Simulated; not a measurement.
# LiGaSi2O6 (C2/c): the host for defect calculations, part 2 of 4

Aim: the runs on the perfect crystal LiGaSi2O6 (C2/c) that a defect calculation needs first.

Plane-wave PAW DFT, PBEsol; relaxation of the host's cell and atoms; PAW set soft_1 (the session's first sound run).

So far: The structure; Host cell relaxation.

## Step 3: Dielectric tensors of the host

The response to a uniform electric field gives the electronic dielectric tensor.

This step: plane-wave PAW DFPT, PBEsol; dielectric tensors, Born charges and zone-centre modes of the host; PAW set soft_1.

eps/input.yaml

```yaml
crystal:
  lattice:
    - [4.7895951555, -4.3025178047, -0.0173633051]
    - [4.7895951555, 4.3025178047, -0.0173633051]
    - [-1.8169505209, 0.0, 4.965310233]
  atoms:
    - { symbol: Li, position: [0.7425403102, 0.2574596898, 0.75] }
    - { symbol: Li, position: [0.2574596898, 0.7425403102, 0.25] }
    - { symbol: Ga, position: [0.0988729352, 0.9011270648, 0.75] }
    - { symbol: Ga, position: [0.9011270648, 0.0988729352, 0.25] }
    - { symbol: Si, position: [0.2058448509, 0.3885934284, 0.7607126793] }
    - { symbol: Si, position: [0.6114065716, 0.7941551491, 0.7392873207] }
    - { symbol: Si, position: [0.7941551491, 0.6114065716, 0.2392873207] }
    - { symbol: Si, position: [0.3885934284, 0.2058448509, 0.2607126793] }
    - { symbol: O, position: [0.0288660265, 0.1976664032, 0.6442663406] }
    - { symbol: O, position: [0.8023335968, 0.9711339735, 0.8557336594] }
    - { symbol: O, position: [0.9711339735, 0.8023335968, 0.3557336594] }
    - { symbol: O, position: [0.1976664032, 0.0288660265, 0.1442663406] }
    - { symbol: O, position: [0.1041576709, 0.6291215138, 0.831332665] }
    - { symbol: O, position: [0.3708784862, 0.8958423291, 0.668667335] }
    - { symbol: O, position: [0.8958423291, 0.3708784862, 0.168667335] }
    - { symbol: O, position: [0.6291215138, 0.1041576709, 0.331332665] }
    - { symbol: O, position: [0.3533201281, 0.3624352122, 0.5449514135] }
    - { symbol: O, position: [0.6375647878, 0.6466798719, 0.9550485865] }
    - { symbol: O, position: [0.6466798719, 0.6375647878, 0.4550485865] }
    - { symbol: O, position: [0.3624352122, 0.3533201281, 0.0449514135] }
basis:
  ecutwfc: 420
hamiltonian:
  xc: pbesol
  pseudopotentials: { kind: paw, paw: { folder: soft_1 }, xc_functional: pbe }
kpoints:
  mp_grid: { grid: [4, 4, 5] }
scf:
  occupations: { method: fixed }
  max_iter: 100
phonons:
  method: dfpt
  dielectric: true
  rigid_motions: translations
```

Started as:

```sh
$ dft run input.yaml --threads 4 --pin off --max-ram 7536MiB --backend cpu --events-out ev --progress --plain --runs-dir out
```

Numbers of over 12 decimals in the logs are rounded to 6 here.

Output:

```text
[...]
Crystal: 20 atoms, lattice volume = 204.372 Å³
Basis set: ecut = 420 eV, 3979 PW (Γ), exchange–correlation on 90×90×72 points (8 copies of the dense FFT grid, shifted against one another)
Bands: 80, of which v1, the nominal top of the filled ones, is band 60 counted from 1 (59 counted from 0)
Symmetry: 4 space group operations
k-points: 42 of 80 (irreducible under 1 space group operation, time reversal used)
[...]
SCF iter   1: F=—  HF=-17137.080677 eV  |F-HF|=—  |Δ(HF+E_count)|=         —  Δρ=1.23e-1  dr2=2.52e1  ethr=3.10e-3  ⟨swp⟩=5.0  Hψ=12178  notcnv=0  defer=756
[...]
SCF iter  14: F=-17128.839678 eV  HF=-17128.839678 eV  |F-HF|=4.73e-11  |Δ(HF+E_count)|=  1.16e-10  Δρ=2.36e-7  dr2=9.31e-11  ethr=1.00e-12  ⟨swp⟩=17.7  Hψ=26001  notcnv=0
SCF 1 converged in 14 iterations: F = -17128.839678 eV  dr2 = 9.31e-11
[...]
NSCF: frozen V_eff on 7 k-points
DFPT response loops at Γ: preconditioner auto → Resta (q_TF=auto, 2.497 Å⁻¹)  ε∞=3.7 (no band partly filled); β = 1.00, the filter's whole step (`scf.mixing.beta` (0.50) is not read by the response loops at its default; [...]
SCF converged after 14 iterations
Free energy (F): -17128.839678 eV
[...]
Internal energy: -17128.839678 eV  (E = F + TS)
E sigma→0 (E₀):  -17128.839678 eV
Fermi energy:    5.254374 eV
[...]
--- Band table (eV; the first three rows and the last of 42) ---
[...]
[... further k-points left out ...]
--- Phonons (Γ-DFPT): 18 representative perturbations + reference, on 42 of 80 k-points (Σ response iterations 79) ---
  k mesh reduced under 1 symmetry operation, with k and −k counted as one. Each operation leaves every solved perturbation unchanged. A smaller set is not considered because the run solves the response to a homogeneous field
  ASR residual: 1.561e-4 → 0.000e0 eV/Å²; symmetrization residual: 1.432e-5 eV/Å²
  ASR residual per site (eV/Å²): 2.32e-5 2.32e-5 8.39e-5 8.39e-5 1.68e-5 1.68e-5 1.68e-5 1.68e-5 1.56e-4 1.56e-4 1.56e-4 1.56e-4 1.49e-4 1.49e-4 1.49e-4 1.49e-4 9.72e-5 9.72e-5 9.72e-5 9.72e-5
  Γ frequencies (cm⁻¹): 0.00 0.00 0.00 71.21 76.79 135.70 159.56 159.65 168.13 183.51 210.00 210.27 226.23 233.16 236.26 246.98 248.21 262.73 276.40 284.59 288.49 291.29 309.92 311.77 320.81 340.85 344.19 350.19 366.93 372.84 377.62 383.04 387.85 391.17 [...]
  ε∞ (high-frequency dielectric tensor):
        3.130919     0.000000    -0.015118
        0.000000     3.121248    -0.000000
       -0.015118    -0.000000     3.163863
  ε⁰ (static dielectric tensor: ions relaxed, cell fixed):
        8.121920    -0.000000     0.844698
       -0.000000    10.457669    -0.000000
        0.844698    -0.000000    10.003835
  ε⁰ − ε∞ (ionic part):
        4.991001    -0.000000     0.859816
       -0.000000     7.336421    -0.000000
        0.859816    -0.000000     6.839972
  softest optical mode at Γ: 71.21 cm⁻¹; the repairs (sum rule, projections) moved no ω² at Γ by more than (6.04 cm⁻¹)²
  Born effective charges Z* (e; rows j = field, columns β = displacement):
    site 0:
         1.06449    0.00000    0.04369
        -0.00000    1.14839   -0.00000
         0.04017   -0.00000    1.21887
    site 1:
         1.06449    0.00000    0.04369
        -0.00000    1.14839   -0.00000
         0.04017   -0.00000    1.21887
    site 2:
         3.35417    0.00000   -0.08665
         0.00000    3.26916   -0.00000
        -0.07929   -0.00000    3.21177
    site 3:
         3.35417    0.00000   -0.08665
         0.00000    3.26916   -0.00000
        -0.07929   -0.00000    3.21177
    site 4:
         3.25962    0.43509   -0.01854
         0.18641    3.32803    0.19450
        -0.01577    0.04744    3.46893
    site 5:
         3.25962   -0.43509   -0.01854
        -0.18641    3.32803   -0.19450
        -0.01577   -0.04744    3.46893
    site 6:
         3.25962    0.43509   -0.01854
         0.18641    3.32803    0.19450
        -0.01577    0.04744    3.46893
    site 7:
         3.25962   -0.43509   -0.01854
        -0.18641    3.32803   -0.19450
        -0.01577   -0.04744    3.46893
    site 8:
        -2.24071   -0.31161   -0.26651
        -0.25137   -1.54354    0.15322
        -0.24814    0.11478   -1.94229
    site 9:
        -2.24071    0.31161   -0.26651
         0.25137   -1.54354   -0.15322
        -0.24814   -0.11478   -1.94229
    site 10:
        -2.24071   -0.31161   -0.26651
[...]
site 11:
[...]
site 12:
[...]
site 13:
[...]
site 14:
[...]
site 15:
[...]
site 16:
[...]
site 17:
[...]
site 18:
[...]
site 19:
[...]
Z* charge neutrality: 2.586e-5 e pre-enforcement
  k-mesh period / interband length: 25.8 Å / 1.23 Å = 20.94 at k = (0.0000, 0.0000, 0.0000), direct gap 4.608 eV — 14 or more, which is no proof of convergence
  optical modes at Γ without the LO–TO term, one row a degenerate level:
      ω (cm⁻¹)  modes    IR ((D/Å)²/amu)
[...]
optical modes at Γ + LO–TO along q̂ = [1.0000, 0.0000, 0.0000]:
      ω (cm⁻¹)  modes    IR ((D/Å)²/amu)
[...]
optical modes at Γ + LO–TO along q̂ = [0.0000, 1.0000, 0.0000]:
      ω (cm⁻¹)  modes    IR ((D/Å)²/amu)
[...]
optical modes at Γ + LO–TO along q̂ = [0.0000, 0.0000, 1.0000]:
      ω (cm⁻¹)  modes    IR ((D/Å)²/amu)
[...]
808.48      1             3.8040
        834.87      1             0.0000
        852.67      1            61.1241
        922.90      1             0.0000
        989.91      1             0.0000
       1002.39      1             0.0000
       1004.83      1            41.8019
       1007.79      1            14.9170
       1028.54      1             0.0000
       1073.39      1            25.4205
       1082.54      1             0.0000
       1127.91      1            87.0962
```

It took 13 min on 4 threads of Arm Neoverse V1, shared host; peak memory 3 GiB.

Electronic dielectric tensor:

```
 3.13  0.00 -0.02
 0.00  3.12  0.00
-0.02  0.00  3.16
```

Static dielectric tensor:

```
 8.12  0.00  0.84
 0.00 10.46  0.00
 0.84  0.00 10.00
```

The principal values of the electronic dielectric tensor are 3.12, 3.13 and 3.17. The principal values of the static dielectric tensor are 7.80, 10.33 and 10.46.

## Step 4: Primitive cell on a dense mesh

A dense mesh gives the host's converged energy, against which the supercell's sampling is tested.

This step: plane-wave PAW DFT, PBEsol; single point of the host's primitive cell on a dense mesh; PAW set soft_1.

dense/input.yaml, as its differences from eps/input.yaml of step 3:

```diff
@@ -28,2 +28,3 @@
   ecutwfc: 420
+  xc_grid: 2
 hamiltonian:
@@ -32,9 +33,5 @@
 kpoints:
-  mp_grid: { grid: [4, 4, 5] }
+  mp_grid: { grid: [5, 5, 6] }
 scf:
-  occupations: { method: fixed }
-  max_iter: 100
-phonons:
-  method: dfpt
-  dielectric: true
-  rigid_motions: translations
+  occupations: { method: fermi_dirac, width: 0.01 }
+  max_iter: 80
```

Output:

```text
[...]
Crystal: 20 atoms, lattice volume = 204.372 Å³
Basis set: ecut = 420 eV, 3979 PW (Γ), exchange–correlation on 90×90×72 points (8 copies of the dense FFT grid, shifted against one another)
Bands: 80, of which v1, the nominal top of the filled ones, is band 60 counted from 1 (59 counted from 0)
Symmetry: 4 space group operations
[...]
k-points: 48 of 150
[...]
SCF iter   1: F=—  HF=-17137.080977 eV  |F-HF|=—  |Δ(HF+E_count)|=         —  Δρ=1.23e-1  dr2=2.52e1  ethr=3.10e-3  ⟨swp⟩=6.0  Hψ=16747  notcnv=0  defer=104
[...]
SCF iter  10: F=-17128.839854 eV  HF=-17128.839854 eV  |F-HF|=4.63e-8  |Δ(HF+E_count)|=   7.47e-7  Δρ=4.64e-6  dr2=4.94e-8  ethr=1.70e-10  ⟨swp⟩=3.0  Hψ=9071  notcnv=0
SCF 1 converged in 10 iterations: F = -17128.839854 eV  dr2 = 4.94e-8
[...]
SCF converged after 10 iterations
Free energy (F): -17128.839854 eV
[...]
Internal energy: -17128.839854 eV  (E = F + TS)
E sigma→0 (E₀):  -17128.839854 eV
Fermi energy:    7.502939 eV
[...]
```

It took 14 s on 4 threads; peak memory 1 GiB.

## Step 5: Self-consistent run

This step: plane-wave PAW DFT, PBEsol; single point of the defect-free supercell, a test of its k-points; PAW set soft_1.

System of this step: LiGaSi2O6 (C2/c). The cell holds 80 atoms: 8 Li, 8 Ga, 16 Si and 48 O. Its edges and angles: a = 10.100 Å, b = 9.196 Å, c = 12.877 Å, α = 51.2°, β = 64.3°, γ = 83.6°.

pristine.sampling/input.yaml

```yaml
crystal:
  lattice:
    - [-1.8169505209, 8.6050356094, 4.965310233]
    - [7.7622397901, 0.0, 4.9305836228]
    - [9.5791903111, 8.6050356094, -0.0347266102]
  atoms:
    - { symbol: Li, position: [0.0037298449, 0.7462701551, 0.2537298449] }
    - { symbol: Li, position: [0.0037298449, 0.7462701551, 0.7537298449] }
    - { symbol: Li, position: [0.5037298449, 0.2462701551, 0.2537298449] }
    - { symbol: Li, position: [0.5037298449, 0.2462701551, 0.7537298449] }
    - { symbol: Li, position: [-0.0037298449, 0.2537298449, 0.2462701551] }
    - { symbol: Li, position: [-0.0037298449, 0.2537298449, 0.7462701551] }
    - { symbol: Li, position: [0.4962701551, 0.7537298449, 0.2462701551] }
    - { symbol: Li, position: [0.4962701551, 0.7537298449, 0.7462701551] }
    - { symbol: Ga, position: [0.3255635324, 0.4244364676, 0.0755635324] }
    - { symbol: Ga, position: [0.3255635324, 0.4244364676, 0.5755635324] }
    - { symbol: Ga, position: [0.8255635324, 0.9244364676, 0.0755635324] }
    - { symbol: Ga, position: [0.8255635324, 0.9244364676, 0.5755635324] }
    - { symbol: Ga, position: [0.1744364676, 0.0755635324, 0.4244364676] }
    - { symbol: Ga, position: [0.1744364676, 0.0755635324, 0.9244364676] }
    - { symbol: Ga, position: [0.6744364676, 0.5755635324, 0.4244364676] }
    - { symbol: Ga, position: [0.6744364676, 0.5755635324, 0.9244364676] }
    - { symbol: Si, position: [0.2774339142, 0.4832787651, 0.3139403746] }
    - { symbol: Si, position: [0.2774339142, 0.4832787651, 0.8139403746] }
    - { symbol: Si, position: [0.7774339142, -0.0167212349, 0.3139403746] }
    - { symbol: Si, position: [0.7774339142, -0.0167212349, 0.8139403746] }
    - { symbol: Si, position: [0.0639403746, 0.6753469461, 0.0274339142] }
    - { symbol: Si, position: [0.0639403746, 0.6753469461, 0.5274339142] }
    - { symbol: Si, position: [0.5639403746, 0.1753469461, 0.0274339142] }
    - { symbol: Si, position: [0.5639403746, 0.1753469461, 0.5274339142] }
    - { symbol: Si, position: [0.2225660858, 1.0167212349, 0.1860596254] }
    - { symbol: Si, position: [0.2225660858, 1.0167212349, 0.6860596254] }
    - { symbol: Si, position: [0.7225660858, 0.5167212349, 0.1860596254] }
    - { symbol: Si, position: [0.7225660858, 0.5167212349, 0.6860596254] }
    - { symbol: Si, position: [0.4360596254, 0.8246530539, 0.4725660858] }
    - { symbol: Si, position: [0.4360596254, 0.8246530539, 0.9725660858] }
    - { symbol: Si, position: [0.9360596254, 0.3246530539, 0.4725660858] }
    - { symbol: Si, position: [0.9360596254, 0.3246530539, 0.9725660858] }
    - { symbol: O, position: [0.307700157, 0.3365661835, 0.2767000313] }
    - { symbol: O, position: [0.307700157, 0.3365661835, 0.7767000313] }
    - { symbol: O, position: [0.807700157, 0.8365661835, 0.2767000313] }
    - { symbol: O, position: [0.807700157, 0.8365661835, 0.7767000313] }
    - { symbol: O, position: [0.0267000313, 0.8290336281, 0.057700157] }
    - { symbol: O, position: [0.0267000313, 0.8290336281, 0.557700157] }
    - { symbol: O, position: [0.5267000313, 0.3290336281, 0.057700157] }
    - { symbol: O, position: [0.5267000313, 0.3290336281, 0.557700157] }
    - { symbol: O, position: [0.192299843, 0.1634338165, 0.2232999687] }
    - { symbol: O, position: [0.192299843, 0.1634338165, 0.7232999687] }
    - { symbol: O, position: [0.692299843, 0.6634338165, 0.2232999687] }
    - { symbol: O, position: [0.692299843, 0.6634338165, 0.7232999687] }
    - { symbol: O, position: [0.4732999687, 0.6709663719, 0.442299843] }
    - { symbol: O, position: [0.4732999687, 0.6709663719, 0.942299843] }
    - { symbol: O, position: [0.9732999687, 0.1709663719, 0.442299843] }
    - { symbol: O, position: [0.9732999687, 0.1709663719, 0.942299843] }
    - { symbol: O, position: [0.363587497, 0.4677451679, 0.3988944244] }
    - { symbol: O, position: [0.363587497, 0.4677451679, 0.8988944244] }
    - { symbol: O, position: [0.863587497, 0.9677451679, 0.3988944244] }
    - { symbol: O, position: [0.863587497, 0.9677451679, 0.8988944244] }
    - { symbol: O, position: [0.1488944244, 0.5197729106, 0.113587497] }
    - { symbol: O, position: [0.1488944244, 0.5197729106, 0.613587497] }
    - { symbol: O, position: [0.6488944244, 0.0197729106, 0.113587497] }
    - { symbol: O, position: [0.6488944244, 0.0197729106, 0.613587497] }
    - { symbol: O, position: [0.136412503, 0.0322548321, 0.1011055756] }
    - { symbol: O, position: [0.136412503, 0.0322548321, 0.6011055756] }
    - { symbol: O, position: [0.636412503, 0.5322548321, 0.1011055756] }
    - { symbol: O, position: [0.636412503, 0.5322548321, 0.6011055756] }
    - { symbol: O, position: [0.3511055756, 0.9802270894, 0.386412503] }
    - { symbol: O, position: [0.3511055756, 0.9802270894, 0.886412503] }
    - { symbol: O, position: [0.8511055756, 0.4802270894, 0.386412503] }
    - { symbol: O, position: [0.8511055756, 0.4802270894, 0.886412503] }
    - { symbol: O, position: [0.0958156427, 0.4491357708, 0.4087418993] }
    - { symbol: O, position: [0.0958156427, 0.4491357708, 0.9087418993] }
    - { symbol: O, position: [0.5958156427, 0.9491357708, 0.4087418993] }
    - { symbol: O, position: [0.5958156427, 0.9491357708, 0.9087418993] }
    - { symbol: O, position: [0.1587418993, 0.7963066872, 0.3458156427] }
    - { symbol: O, position: [0.1587418993, 0.7963066872, 0.8458156427] }
    - { symbol: O, position: [0.6587418993, 0.2963066872, 0.3458156427] }
    - { symbol: O, position: [0.6587418993, 0.2963066872, 0.8458156427] }
    - { symbol: O, position: [0.4041843573, 0.0508642292, 0.0912581007] }
    - { symbol: O, position: [0.4041843573, 0.0508642292, 0.5912581007] }
    - { symbol: O, position: [0.9041843573, 0.5508642292, 0.0912581007] }
    - { symbol: O, position: [0.9041843573, 0.5508642292, 0.5912581007] }
    - { symbol: O, position: [0.3412581007, 0.7036933128, 0.1541843573] }
    - { symbol: O, position: [0.3412581007, 0.7036933128, 0.6541843573] }
    - { symbol: O, position: [0.8412581007, 0.2036933128, 0.1541843573] }
    - { symbol: O, position: [0.8412581007, 0.2036933128, 0.6541843573] }
basis:
  ecutwfc: 420
  xc_grid: 2
hamiltonian:
  xc: pbesol
  pseudopotentials: { kind: paw, paw: { folder: soft_1 }, xc_functional: pbe }
kpoints:
  mp_grid: { grid: [1, 1, 1], shift: [0.25, 0.25, 0.25] }
scf:
  occupations: { method: fermi_dirac, width: 0.01 }
  max_iter: 80
```

Output:

```text
[...]
Crystal: 80 atoms, lattice volume = 817.488 Å³
Basis set: ecut = 420 eV, 15987 PW (Γ), exchange–correlation on 144×128×180 points (8 copies of the dense FFT grid, shifted against one another)
Bands: 320, of which v1, the nominal top of the filled ones, is band 240 counted from 1 (239 counted from 0)
Symmetry: 8 space group operations
k-points: 1
[...]
SCF iter   1: F=—  HF=-68548.302317 eV  |F-HF|=—  |Δ(HF+E_count)|=         —  Δρ=1.23e-1  dr2=1.01e2  ethr=3.10e-3  ⟨swp⟩=6.0  Hψ=1395  notcnv=0  defer=10
[...]
SCF iter  10: F=-68515.326612 eV  HF=-68515.326612 eV  |F-HF|=1.33e-7  |Δ(HF+E_count)|=   3.12e-6  Δρ=4.47e-6  dr2=1.89e-7  ethr=1.70e-10  ⟨swp⟩=3.0  Hψ=705  notcnv=0
SCF 1 converged in 10 iterations: F = -68515.326612 eV  dr2 = 1.89e-7
[...]
SCF converged after 10 iterations
Free energy (F): -68515.326612 eV
[...]
Internal energy: -68515.326612 eV  (E = F + TS)
E sigma→0 (E₀):  -68515.326612 eV
Fermi energy:    7.630805 eV
[...]
```

Wall time 7.6 s (4 threads); peak memory 1.7 GiB.

Numbers from this step:

| Item | Value |
| --- | --- |
| energy over dense mesh | 4.10e-4 eV/atom |

(Continued in part 3 of 4.)

[Logs are printed without paths, hosts, clocks, repeated set-up lines and the standing remarks that a program may print on its own settings, such as how far it seeks lower states.]

[Hosts, paths, dates, database ids (printed as entryN), source tags and the programs' standing remarks are cut or masked in the printed files.]

[Runs of the host that timed out are not shown.]

[For some hosts the program warned that the k-mesh of the response run may be too coarse for force constants and the static dielectric constant; such warnings are not always shown.]
